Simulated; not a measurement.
# CaO (Fm-3m): Y_Ca, q = +1, part 2 of 2

Wanted: the geometry of Y_Ca at charge +1 in CaO (Fm-3m), and the states that it brings. We take a cell of 54 host atoms with 1 Ca taken out and 1 Y put in.

Plane-wave PAW DFT, r2SCAN; relaxation and single points of a defect supercell at fixed charge in a uniform background.

So far: The structure; Relaxation, r2SCAN.

## Step 3: Levels and charges at this geometry

Level of this step: plane-wave PAW DFT, r2SCAN; single point of a charged defect supercell on the structure relaxed with r2SCAN; PAW set soft_1.

Defect states can disperse in a cell of this size, so the energy is taken again at a 2×2×2 shifted mesh, on the relaxed structure. This run also reports how far each state near the gap is spread.

The sampling is now a 2×2×2 shifted mesh.

File qp1.point/input.yaml:

```yaml
crystal:
  checkpoint: "../qp1.relax.run"
  host: checkpoint
total_charge: 1
basis:
  ecutwfc: 500
  xc_grid: 2
hamiltonian:
  xc: r2scan
  pseudopotentials: { kind: paw, paw: { folder: soft_1 } }
kpoints:
  mp_grid: { grid: [2, 2, 2], shift: [0.5, 0.5, 0.5] }
scf:
  occupations: { method: fermi_dirac, width: 0.01 }
  max_iter: 100
output:
  forces: true
  eigenvalues: true
  charged_corrections:
    epsilon: 3.85
    static_epsilon: 16.67
    defect_position: [0.666667, 0.666667, 0.333333]
  eigenstates: { localisation: true }
  populations: true
  band_densities: [{ bands: [v1, v1] }, { bands: [c1, c1] }]
  write_density: true
  write_potential: true
  volumetric_format: npy
checkpoint:
  read: "../qp1.relax.run"
  write: "../qp1.point.run"
  compress: false
  write_wavefunctions: false
  write_every: 100000
```

On the command line:

```bash
$ dft run input.yaml --threads 4 --pin off --max-ram 7536MiB --backend cpu --events-out ev --progress --plain --runs-dir out
```

Numbers of over 12 decimals in the logs are rounded to 6 here.

The program printed:

```text
[...]
crystal.checkpoint: the structure is that of <dir>, a `relax` run, at its step 5: its result, under r2scan at a charge of 1 e; 54 atoms read, 0 with a starting moment; crystal.structure_sha256 for this input is
[...]
Crystal: 54 atoms, lattice volume = 744.345 Å³
Basis set: ecut = 500 eV, 18883 PW (Γ), exchange–correlation on 150×150×150 points (8 copies of the dense FFT grid, shifted against one another)
Bands: 270, of which v1, the nominal top of the filled ones, is band 216 counted from 1 (215 counted from 0)
Symmetry: 1 space group operations
[...]
k-points: 4 of 8 (time reversal used)
[...]
Stability of the state it starts from, as read at its close in the unpolarized treatment: not read negative (Ritz values of 1 − χ₀K, real part plus size of imaginary part, from 1.1 to 1.8, by its mixing steps under no symmetry)
[...]
SCF iter   6: F=-66690.015043 eV  HF=-66690.015043 eV  |F-HF|=9.02e-10  |Δ(HF+E_count)|=   1.25e-7  Δρ=1.43e-6  dr2=1.02e-8  dr2_τ=2.04e-9  ethr=2.31e-11  ⟨swp⟩=21.2  Hψ=8855  notcnv=0
SCF 1 converged in 6 iterations: F = -66690.015043 eV  dr2 = 1.02e-8
[...]
SCF converged after 6 iterations
Free energy (F): -66690.015043 eV
[...]
Internal energy: -66690.015043 eV  (E = F + TS)
E sigma→0 (E₀):  -66690.015043 eV
Fermi energy:    9.703423 eV
[...]
--- Forces (eV/Å), atoms counted from 1 ---
  atom   1  Ca    -0.00206729    -0.00212405     0.00183423
  atom   2  O      0.00004289     0.00006269    -0.00017363
  [... 25 atoms left out ...]
  atom  28  O     -0.00382181    -0.00148043    -0.00762008
  [... 3 atoms left out ...]
  atom  32  O     -0.00236888    -0.00852040    -0.00142617
  [... 1 atom left out ...]
  atom  34  O      0.00604098     0.00011895     0.00244291
  atom  35  Ca    -0.00266332    -0.00123236     0.00452203
  [... 8 atoms left out ...]
  atom  44  O     -0.00965395    -0.00255612    -0.00267767
  [... 1 atom left out ...]
  atom  46  O      0.00088020     0.00624212     0.00155585
  atom  47  Ca    -0.00261822    -0.00430776     0.00410027
  [... 2 atoms left out ...]
  atom  50  O      0.00137965     0.00063681     0.00815894
  atom  51  Y     -0.00138610    -0.00114370     0.00100199
  [... 1 atom left out ...]
  atom  53  Ca    -0.00585095    -0.00573798    -0.00071704
  [... 1 atom left out ...]
  max |Σ_I F_I| component: 7.28e-2 eV/Å
--- Charged-cell corrections in eV (Makov–Payne, q = +1.000 e, ε = 3.850 of the electrons, 16.670 with the ions) ---
[...]
E_corr1          = +0.595995  (monopole, q²α_M/2εL)
  F Makov-Payne    = n/a  (the rows are of the electrons' constant alone; dft place-levels tells what screens the charge)
[...]
--- Band table (eV) ---
[...]
[... further k-points left out ...]
--- Löwdin populations: 54 sites ---
  site symbol       q [e]
     0     Ca      8.3344
     1      O      7.3638
  [... 25 atoms left out ...]
    27      O      7.2008
  [... 3 atoms left out ...]
    31      O      7.2008
  [... 1 atom left out ...]
    33      O      7.2009
    34     Ca      8.3233
  [... 8 atoms left out ...]
    43      O      7.2008
  [... 1 atom left out ...]
    45      O      7.2009
    46     Ca      8.3233
  [... 2 atoms left out ...]
    49      O      7.2009
    50      Y     10.0617
  [... 1 atom left out ...]
    52     Ca      8.3233
  [... 1 atom left out ...]
  spilling = 0.017454 (of n_electrons = 432.000000)
--- Band densities, each state counted as filled ---
  window                                       electrons  max residual (eV)  cut levels
  bands: [v1, v1]                               2.000000             1.6e-9           1
  bands: [c1, c1]                               2.000000             1.7e-5           1
```

The job ended after 1.8 min (4 threads of Arm Neoverse V1, shared host; peak memory 4.7 GiB; 6.6 min of CPU time).

In the SCF lines HF is the Harris–Foulkes energy and dr2 the Hartree energy of the density residual, in eV; the loop may stop once dr2 is under the threshold and the program's other checks hold. Hψ counts applications of the Hamiltonian.

Under r2SCAN at a 2×2×2 shifted mesh the largest force component on this structure is 0.01 eV/Å.

From eigenstates.tsv, first k-point; energies on the run's zero. The participation number counts the atoms that a state is spread over, of 54; bands count from 0.

| spin | band | energy (eV) | occupation | participation | largest share on | share |
| --- | --- | --- | --- | --- | --- | --- |
| both | 210 | 7.195 | 2.00 | 19.9 | O26 | 0.10 |
| both | 211 | 7.195 | 2.00 | 19.9 | O26 | 0.10 |
| both | 212 | 7.205 | 2.00 | 19.5 | O16 | 0.08 |
| both | 213 | 7.326 | 2.00 | 25.2 | O26 | 0.06 |
| both | 214 | 7.470 | 2.00 | 26.0 | O26 | 0.05 |
| both | 215 | 7.470 | 2.00 | 26.0 | O26 | 0.05 |
| both | 216 | 12.172 | 0.00 | 42.2 | Y51 | 0.06 |
| both | 217 | 12.172 | 0.00 | 42.2 | Y51 | 0.06 |
| both | 218 | 12.189 | 0.00 | 42.3 | Y51 | 0.07 |
| both | 219 | 12.673 | 0.00 | 44.5 | Y51 | 0.03 |
| both | 220 | 12.691 | 0.00 | 44.2 | Y51 | 0.04 |

Under r2SCAN at the first k-point of a 2×2×2 shifted mesh, the highest filled state is spread over 26 of 54 atoms, and the lowest empty one, 4.70 eV above it, is spread over 42 of 54 atoms.

Valence electrons by atom (Löwdin), nearest atoms first, with the excess over far atoms of the same element, which can also hold differences between inequivalent host sites (the log counts sites from 0):

| atom | distance from the centre (Å) | electrons | excess |
| --- | --- | --- | --- |
| Y51 | 0.01 | 10.062 | - |
| O34 | 2.30 | 7.201 | -0.163 |
| O46 | 2.31 | 7.201 | -0.163 |
| O28 | 2.31 | 7.201 | -0.163 |
| O50 | 2.31 | 7.201 | -0.163 |
| O32 | 2.32 | 7.201 | -0.163 |
| O44 | 2.32 | 7.201 | -0.163 |
| Ca53 | 3.41 | 8.323 | -0.012 |

Smooth density of the highest filled band in the ac plane at fractional y = 0.667, through the centre, with atoms of Ca and Y within 0.45 Å of it.

Ten steps, logarithmic in the rise over the least value, from '0' (0.05 × 1e-3 Å⁻³) to '9' (1.56 × 1e-3 Å⁻³), each cell a mean:
```
88866665689975555567986777657
78657887568865677645886789975
56514788756652578754563479986
56762478756886457764566447887
57886336656898744654577744676
56888644765799864675468874467
75677767887578876897456765699
98655557888656665788765555699
99867765677754443357886677667
89757898666524566435765789875
55426899865422467643331589986
56653589874554246653342158887
46776346764566423553355304676
55787645764467643454345530366
75567657986245655554024443478
86444446887633334542133333478
89855554478853333202455444336
78756776567742455423544566643
56534688645652145543443356653
68874467656786404543455335654
68997535556899740333466642444
57999754766899874454356653035
75788767997678876787434554457
88656656999756655788754455578
```
Columns run along a (10.2 Å), rows up along c (10.2 Å). Atoms in or near the plane, at fractional coordinates: Ca at (0.00, 0.00), Ca at (0.00, 0.33), Ca at (0.00, 0.67), Ca at (0.33, 0.00), Ca at (0.33, 0.33), Ca at (0.33, 0.67), Ca at (0.67, 0.00), Y at (0.67, 0.33), Ca at (0.67, 0.67).

Smooth density of the lowest empty band in the ac plane at fractional y = 0.667, through the centre, with atoms of Ca and Y within 0.45 Å of it.

Ten steps, logarithmic in the rise over the least value, from '0' (0.18 × 1e-2 Å⁻³) to '9' (1.85 × 1e-2 Å⁻³), each cell a mean:
```
88752124677764223678876433578
77763212467764323467776544456
45654322235553222345554433444
22343332112333112334432123333
21223444433333323444432112343
53222356665444445666543223566
76421357877643346778753224677
77631246788753235788875223577
77753335788874213688886422467
77654334567875333467776533345
45543334444555445555554333333
22321234322344556665431123332
22221134432235567887542003444
54332246765345678999764213566
76543356777655689999986534678
88754457888865578998898655688
87764346778875457898999865578
77753334567764235789999875456
46542223345653113568998765433
24442112223443101346777655421
33443223332233322345555554443
54443345664333345566544445676
77543356777532346778753224688
87642246777753235788874213678
```
Columns run along a (10.2 Å), rows up along c (10.2 Å). Atoms in or near the plane, at fractional coordinates: Ca at (0.00, 0.00), Ca at (0.00, 0.33), Ca at (0.00, 0.67), Ca at (0.33, 0.00), Ca at (0.33, 0.33), Ca at (0.33, 0.67), Ca at (0.67, 0.00), Y at (0.67, 0.33), Ca at (0.67, 0.67).

Electrostatic potential energy in the ac plane at fractional y = 0.667, through the centre, with atoms of Ca and Y within 0.45 Å of it. With pseudopotentials it is smooth inside the atoms' cores, unlike the true potential.

Ten even steps from '_' (-57 eV) to '@' (12 eV), each cell a mean:
```
____==%%@@@@@@%%++..__..**%%@@@@@@##--____--##@@@@@@@@**::
====++%%@@@@@@@@%%**====##%%@@@@@@@@##++==++##@@@@@@@@@@##
%%%%%%%%@@@@@@@@@@@@%%%%%%@@@@@@@@@@@@%%%%%%%%@@@@@@@@@@@@
@@@@@@@@@@@@@@@@@@@@@@@@@@@@@@@@@@@@@@@@@@@@@@@@@@@@@@@@@@
@@@@@@@@@@@@@@@@@@@@@@@@@@@@@@@@@@@@@@@@@@@@@@@@@@@@@@@@@@
%%@@@@@@@@@@%%##**##%%@@@@@@@@@@%%##**##%%@@@@@@@@@@%%####
--**@@@@@@@@%%++::::==##@@@@@@@@%%==::::++%%@@@@@@@@##==::
__::**@@@@@@%%**..____==%%@@@@@@%%++______++%%@@@@@@##--__
__..==%%@@@@@@%%++..__::**@@@@@@@@##==____--##@@@@@@@@**::
++==**%%@@@@@@@@%%**==++##%%@@@@@@@@%%**==++##@@@@@@@@@@##
%%%%%%@@@@@@@@@@@@@@%%%%%%@@@@@@@@@@@@@@%%%%%%@@@@@@@@@@@@
@@@@@@@@@@@@@@@@@@@@@@@@@@@@@@@@@@@@@@@@@@@@@@@@@@@@@@@@@@
@@@@@@@@@@@@@@@@@@@@@@@@@@@@@@@@@@%%%%@@@@@@@@@@@@@@@@@@@@
%%@@@@@@@@@@%%######%%@@@@@@@@@@##**++**%%@@@@@@@@@@%%####
--**%%@@@@@@%%**::::==##@@@@@@@@**--::::==##@@@@@@@@##==::
__::**@@@@@@%%**..____==%%@@@@@@##--......==##@@@@@@##--__
____==%%@@@@@@%%++..__::**@@@@@@@@**--....::**%%@@@@@@##::
++==++%%@@@@@@@@%%**====##%%@@@@@@%%**==----**%%@@@@@@@@##
%%%%%%@@@@@@@@@@@@@@%%%%%%@@@@@@@@@@@@%%####%%@@@@@@@@@@@@
@@@@@@@@@@@@@@@@@@@@@@@@@@@@@@@@@@@@@@@@@@@@@@@@@@@@@@@@@@
@@@@@@@@@@@@@@@@@@@@@@@@@@@@@@@@@@@@@@@@@@@@@@@@@@@@@@@@@@
%%@@@@@@@@@@%%######%%@@@@@@@@@@%%####%%@@@@@@@@@@@@%%####
--**%%@@@@@@%%**::::==##@@@@@@@@%%++::--**%%@@@@@@@@##==::
__::**@@@@@@@@**..____--%%@@@@@@%%==____..++%%@@@@@@##--__
```
Columns run along a (10.2 Å; values clipped at the 3rd and 97th percentile), rows up along c (10.2 Å). Atoms in or near the plane, at fractional coordinates: Ca at (0.00, 0.00), Ca at (0.00, 0.33), Ca at (0.00, 0.67), Ca at (0.33, 0.00), Ca at (0.33, 0.33), Ca at (0.33, 0.67), Ca at (0.67, 0.00), Y at (0.67, 0.33), Ca at (0.67, 0.67).

From the caveats of place-levels on the r2SCAN run of this state at a 2×2×2 shifted mesh, each cut to its opening words:

- charge +1: how wide its charge is, is not read beside other atoms or cores, and a band state would take no correction
- charge +1: its alignment with the host at atomic sites is doubtful: the cell is too small to show whether the defect's potential has decayed: take a larger one

## Step 4: Results

| Quantity | Value |
| --- | --- |
| charge | +1 |
| total moment | none, the run has no spin polarisation |
| energy gained in the first finished relaxation of this state as set up | 1.16 eV, from the randomly displaced start |
| largest displacement from the ideal sites | 0.09 Å |
| neighbours of Y51 | O 2.31, O 2.31, O 2.31, O 2.31, O 2.31, O 2.31 Å |
| move of Y51 off its site | 0.00 Å |
| highest filled state at the first k-point | spread over 26 of 54 atoms |
| lowest empty state at the first k-point | 4.70 eV above it, spread over 42 of 54 atoms |

**Reading.** At charge +1 the cell relaxes by 1.16 eV from its start (a figure that depends in part on that start) in its first finished relaxation; after the last one (r2SCAN) atoms stand up to 0.09 Å from the ideal sites; at the first k-point the highest filled state is spread over 26 of 54 atoms and the lowest empty one lies 4.70 eV above it. place-levels (r2SCAN) holds charge +1 at 0 μB, and puts (+1/0) at 4.24 eV (with band filling) above the valence top, with a gap of 4.20 eV. The energy fell by 1.163 eV from the randomly displaced start; against the sites as typed, O44 ends farthest off, by 0.09 Å, once the mean shift is taken out. Against a neutral run at the same places, place-levels reads the difference in charge as wide (3.39 Å where it is widest against the cell, wide from 1.44 Å); the carrier so read can be that of either run. Keep in mind: r2SCAN makes the gap too small and tends to spread out bound carriers.

[Logs are printed without paths, hosts, clocks, repeated set-up lines and the standing remarks that a program may print on its own settings, such as how far it seeks lower states.]

[Hosts, paths, dates, database ids (printed as entryN), source tags and the programs' standing remarks are cut or masked in the printed files.]

[A defect's name tells the site on which it was built; relaxed atoms can leave that site.]

[For some hosts the program warned that the k-mesh of the response run may be too coarse for force constants and the static dielectric constant; such warnings are not shown here.]
